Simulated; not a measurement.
# Al2O3 (R-3c): Si_Al, q = 0, part 2 of 2

How does the lattice of Al2O3 (R-3c) respond to Si_Al at charge 0, and which states lie at the filling edge? The model is a cell of 80 host atoms with 1 Al taken out and 1 Si put in.

Plane-wave PAW DFT, PBEsol; relaxation and single points of a defect supercell.

So far: The structure; Geometry, PBEsol.

## Step 3: Single point on the relaxed structure

Level of this step: plane-wave PAW DFT, PBEsol; single point of a neutral defect supercell on the structure relaxed with PBEsol; PAW set soft_1.

Defect states can disperse in a cell of this size, so the energy is taken again at a 2×2×2 shifted mesh, on the relaxed structure. This run also reports how far each state near the gap is spread, and the spin density at the nuclei.

The sampling is now a 2×2×2 shifted mesh.

q0_M1.point/input.yaml

```yaml
crystal:
  checkpoint: "../q0_M1.relax.run"
  host: checkpoint
basis:
  ecutwfc: 420
  xc_grid: 2
hamiltonian:
  xc: pbesol
  pseudopotentials: { kind: paw, paw: { folder: soft_1 }, xc_functional: pbe }
kpoints:
  mp_grid: { grid: [2, 2, 2], shift: [0.5, 0.5, 0.5] }
magnetization:
  spin_polarized: true
  initial_magnetization: 1
  spin_locking: { lock_magnetization: hard }
scf:
  occupations: { method: fermi_dirac, width: 0.01 }
  max_iter: 60
output:
  forces: true
  eigenvalues: true
  charged_corrections:
    epsilon: [3.29, 3.29, 3.26]
    static_epsilon: [9.66, 9.66, 11.75]
    defect_position: [0.426023, 0.426023, 0.426023]
  eigenstates: { localisation: true }
  populations: true
  efg: {}
checkpoint:
  read: "../q0_M1.relax.run"
  write: "../q0_M1.point.run"
  compress: false
  write_wavefunctions: false
  write_every: 100000
```

Started as:

```sh
$ dft run input.yaml --threads 4 --pin off --max-ram 7536MiB --backend cpu --events-out ev --progress --plain --runs-dir out
```

Numbers of over 12 decimals in the logs are rounded to 6 here.

Log:

```text
[...]
Warning: the atoms were moved onto the symmetric positions of the space group found under crystal.symmetry.tolerance 1.0e-5 (fractional; [...]
Warning: checkpoint.read: the run can stay near the saved state's solution: 18 site(s) moved relative to the saved geometry (max |Δs| = 4.211e-6 fractional); [...]
crystal.checkpoint: the structure is that of <dir>, a `relax` run, at its step 10: its result, under pbesol at a charge of 0 e; 80 atoms read, 0 with a starting moment; crystal.structure_sha256 for this input is
[...]
Crystal: 80 atoms, lattice volume = 684.717 Å³
Basis set: ecut = 420 eV, 13355 PW (Γ), exchange–correlation on 144×144×144 points (8 copies of the dense FFT grid, shifted against one another)
Bands: 273, of which v1, the nominal top of the filled ones, is band 193 counted from 1 (192 counted from 0)
Symmetry: 3 space group operations
[...]
k-points: 2 of 8 (time reversal used)
[...]
Starting moments: Σ|m| = 1 μB on 80 of 80 sites; this step starts from the density that it was given
[...]
iter 1 solved again at ethr=3.98e-6 eV; its pass at ethr=3.10e-3 eV (dr2=1.53e-2 eV) is discarded
[...]
SCF iter   8: F=-43922.708024 eV  HF=-43922.708024 eV  |F-HF|=8.29e-10  |Δ(HF+E_count)|=  8.15e-10  Δρ=3.45e-7 (↑3.45e-7 ↓3.01e-7)  dr2=1.97e-9  dr2_m=6.36e-11  M=1.000 μB ∫|m|=1.012 μB  ethr=2.50e-12  ⟨swp⟩=2.0  Hψ=1878  notcnv=0
SCF 1 converged in 8 iterations: F = -43922.708024 eV  dr2 = 1.97e-9
[...]
SCF converged after 8 iterations
Stability checked in part: among states of this total moment the steps that led to this state did not find it unstable. No probe was made; neither looks for a lower state of another moment (fixed_total_moment; see scf.lower_state_search)
Magnetization: 1.0000 μB (193.0000 up, 192.0000 down)
Absolute magnetization: 1.0116 μB (∫|ρ↑−ρ↓|, with the PAW one-centre terms)
[...]
Per-site moments (μB) at R_I (Å): [(0.00313909, 0.759897), (0.035187, 0.734033), (0.00297343, 0.768079), [... 77 left out ...]
Free energy (F): -43922.708024 eV
[...]
Internal energy: -43922.708024 eV  (E = F + TS)
E sigma→0 (E₀):  -43922.708024 eV
Fermi energy:    14.167846 (↑ 14.826605, ↓ 10.628508) eV
[...]
--- Forces (eV/Å), atoms counted from 1 ---
  atom   1  Al     0.00000000    -0.00000000     0.10140260
  atom   2  Si     0.00000000    -0.00000000     0.04273623
  [... 15 atoms left out ...]
  atom  18  O      0.07344750    -0.14608971    -0.15276454
  [... 1 atom left out ...]
  atom  20  O     -0.14033524    -0.19216643     0.13377598
  [... 4 atoms left out ...]
  atom  25  O     -0.16324115     0.00943746    -0.15276454
  atom  26  O     -0.09625339     0.21761710     0.13377598
  [... 6 atoms left out ...]
  atom  33  Al     0.08479882     0.05286660     0.00725439
  [... 13 atoms left out ...]
  atom  47  O      0.08979366     0.13665226    -0.15276454
  [... 1 atom left out ...]
  atom  49  O      0.23658863    -0.02545067     0.13377598
  [... 13 atoms left out ...]
  atom  63  Al     0.00338441    -0.09987123     0.00725439
  [... 17 atoms left out ...]
  max |Σ_I F_I| component: 8.50e-7 eV/Å
--- PAW observables at the nuclei: V_zz in 10²¹ V/m², potentials from the cell's mean, atoms counted from 1 ---
  atom   1  Al V_zz =    +0.980646   η = 0.0000   by run symmetry: allowed
            electrostatic potential = -1231.439811 V   contact ρ = 10082.230314 e/Å³   contact ρ_s (e/Å³): all electrons +0.395796, valence +0.404545
  atom   2  Si V_zz =    +0.586764   η = 0.0000   by run symmetry: allowed
[...]
atom  18  O  V_zz =    -4.584802   η = 0.7529   by run symmetry: allowed
[...]
atom  20  O  V_zz =    +6.024547   η = 0.8422   by run symmetry: allowed
[...]
atom  25  O  V_zz =    -4.584802   η = 0.7529   by run symmetry: allowed
[...]
atom  26  O  V_zz =    +6.024547   η = 0.8422   by run symmetry: allowed
[...]
atom  33  Al V_zz =    +0.684374   η = 0.4514   by run symmetry: allowed
[...]
atom  47  O  V_zz =    -4.584802   η = 0.7529   by run symmetry: allowed
[...]
atom  49  O  V_zz =    +6.024547   η = 0.8422   by run symmetry: allowed
[...]
atom  63  Al V_zz =    +0.684374   η = 0.4514   by run symmetry: allowed
[...]
--- Band table (eV) ---
[...]
[... further k-points left out ...]
--- Löwdin populations: 80 sites ---
  site symbol       q [e]    m [muB]
     0     Al      1.7502     0.0137
     1     Si      2.4964     0.0742
  [... 15 atoms left out ...]
    17      O      6.7357     0.0164
  [... 1 atom left out ...]
    19      O      6.7204     0.0187
  [... 4 atoms left out ...]
    24      O      6.7357     0.0164
    25      O      6.7204     0.0187
  [... 6 atoms left out ...]
    32     Al      1.7582     0.0146
  [... 13 atoms left out ...]
    46      O      6.7357     0.0164
  [... 1 atom left out ...]
    48      O      6.7204     0.0187
  [... 13 atoms left out ...]
    62     Al      1.7582     0.0146
  [... 17 atoms left out ...]
  spilling = 0.007994 (of n_electrons = 385.000000)
```

Wall time 2.4 min (4 threads of Arm Neoverse N1, shared host); peak memory 3.6 GiB; 8 min of CPU time.

Under PBEsol at a 2×2×2 shifted mesh the largest force component on this structure is 0.24 eV/Å, so it isn't at rest in these settings.

States next to the filling edge at the first k-point, on the run's own zero (eigenstates.tsv). The participation number counts the atoms that a state is spread over, of 80; bands count from 0.

```csv
spin,band,energy (eV),occupation,participation,largest share on,share
down,186,7.269,1.00,43.4,O5,0.04
down,187,7.280,1.00,38.8,O19,0.05
down,188,7.314,1.00,44.9,O36,0.03
down,189,7.331,1.00,35.5,O17,0.05
down,190,7.489,1.00,48.5,O36,0.03
down,191,7.493,1.00,48.6,O5,0.03
down,192,13.758,0.00,75.7,Si2,0.03
down,193,15.216,0.00,60.4,Si2,0.07
down,194,15.807,0.00,17.1,Si2,0.20
down,195,16.320,0.00,61.9,Si2,0.04
down,196,16.474,0.00,62.7,Al72,0.02
up,187,7.267,1.00,38.6,O19,0.05
up,188,7.300,1.00,44.8,O36,0.03
up,189,7.317,1.00,35.1,O17,0.05
up,190,7.476,1.00,48.3,O36,0.03
up,191,7.480,1.00,48.4,O5,0.03
up,192,13.706,1.00,74.5,Si2,0.04
up,193,15.155,0.00,55.1,Si2,0.08
up,194,15.725,0.00,18.4,Si2,0.20
up,195,16.267,0.00,61.2,Si2,0.04
up,196,16.435,0.00,62.2,Al1,0.02
up,197,16.470,0.00,62.6,Si2,0.04
```

Valence electrons by atom (Löwdin), nearest atoms first, with the excess over far atoms of the same element, which can also hold differences between inequivalent host sites (the log counts sites from 0):

```csv
atom,distance from the centre (Å),electrons,excess
Si2,0.05,2.496,-
O26,1.75,6.720,-0.055
O20,1.76,6.720,-0.055
O49,1.76,6.720,-0.055
O25,1.92,6.736,-0.040
O47,1.92,6.736,-0.040
O18,1.93,6.736,-0.040
Al1,2.71,1.750,-0.007
```

The atoms' spheres hold 0.48 of the 1 μB, none over 0.04 μB.

Contact couplings A = (2/3) μ0 ge μB gN μN ρs / (2S h), for each element's most abundant magnetic isotope:

```csv
atom,isotope,distance from the centre (Å),contact spin density (e/Å³),A (MHz)
Si2,29Si,0.05,4.70,-618.7
O20,17O,1.76,1.27,-114.5
O26,17O,1.75,1.27,-114.5
O49,17O,1.76,1.27,-114.5
O18,17O,1.93,1.11,-99.8
O25,17O,1.92,1.11,-99.8
O47,17O,1.92,1.11,-99.8
Al34,27Al,3.53,0.524,90.6
Al64,27Al,3.52,0.524,90.6
Al54,27Al,3.53,0.524,90.6
```

From the caveats of place-levels on the PBEsol run of this state at a 2×2×2 shifted mesh, each cut to its opening words:

- charge 0 (1 μB): a band-filling correction moves a carrier to the host's band edge, which changes its energy by -0.561 eV
- charge 0 (1 μB): its moments are held at its close (magnetization.spin_locking), by a field of 0.410 eV a Bohr magneton, and its energy and levels are of the state that this [...]

## Step 4: Summary of results

```
charge                                                                 : 0
total moment                                                           : 1.00 μB, locked in the input
energy gained in the first finished relaxation of this state as set up : 2.11 eV, from the randomly displaced start
largest displacement from the ideal sites                              : 0.10 Å
neighbours of Si2                                                      : O 1.78, O 1.78, O 1.78, O 1.89, O 1.89, O 1.89 Å
move of Si2 off its site                                               : 0.04 Å
states at the filling edge                                             : highest filled above lowest empty
```

At charge 0 the cell relaxes by 2.11 eV from its start (a figure that depends in part on that start) in its first finished relaxation; after the last one (PBEsol) atoms stand up to 0.10 Å from the ideal sites. place-levels (PBEsol) holds charge 0 at 1 μB, and puts (+1/0) at 6.05 eV (with band filling) (no change of the lowest state) and (0/−1) at 5.63 eV (with band filling) (no change of the lowest state) above the valence top, with a gap of 6.04 eV. The energy fell by 2.106 eV from the randomly displaced start; against the sites as typed, O26 ends farthest off, by 0.10 Å, once the mean shift is taken out. Under PBEsol at a 2×2×2 shifted mesh, the highest filled level lies above the lowest empty one, over k-points or spin channels, under a smearing of 0.01 eV. Under PBEsol at a 2×2×2 shifted mesh, the place-levels run that reads this state adds a band-filling term of -0.56 eV, which it does where it finds carriers beyond a band edge of the host. Under PBEsol the spin or a carrier reads as spread out; as far as it is, those hyperfine couplings shrink as the cell grows and aren't those of a centre alone. Limits: PBEsol makes the gap too small and tends to spread out bound carriers; force components of up to 0.24 eV/Å remain in a run at the final settings.

[Logs are printed without paths, hosts, clocks, repeated set-up lines and the standing remarks that a program may print on its own settings, such as how far it seeks lower states.]

[Hosts, paths, dates, database ids (printed as entryN), source tags and the programs' standing remarks are cut or masked in the printed files.]

[A defect's name tells the site on which it was built; relaxed atoms can leave that site.]

[For some hosts the program warned that the k-mesh of the response run may be too coarse for force constants and the static dielectric constant; such warnings are not shown here.]
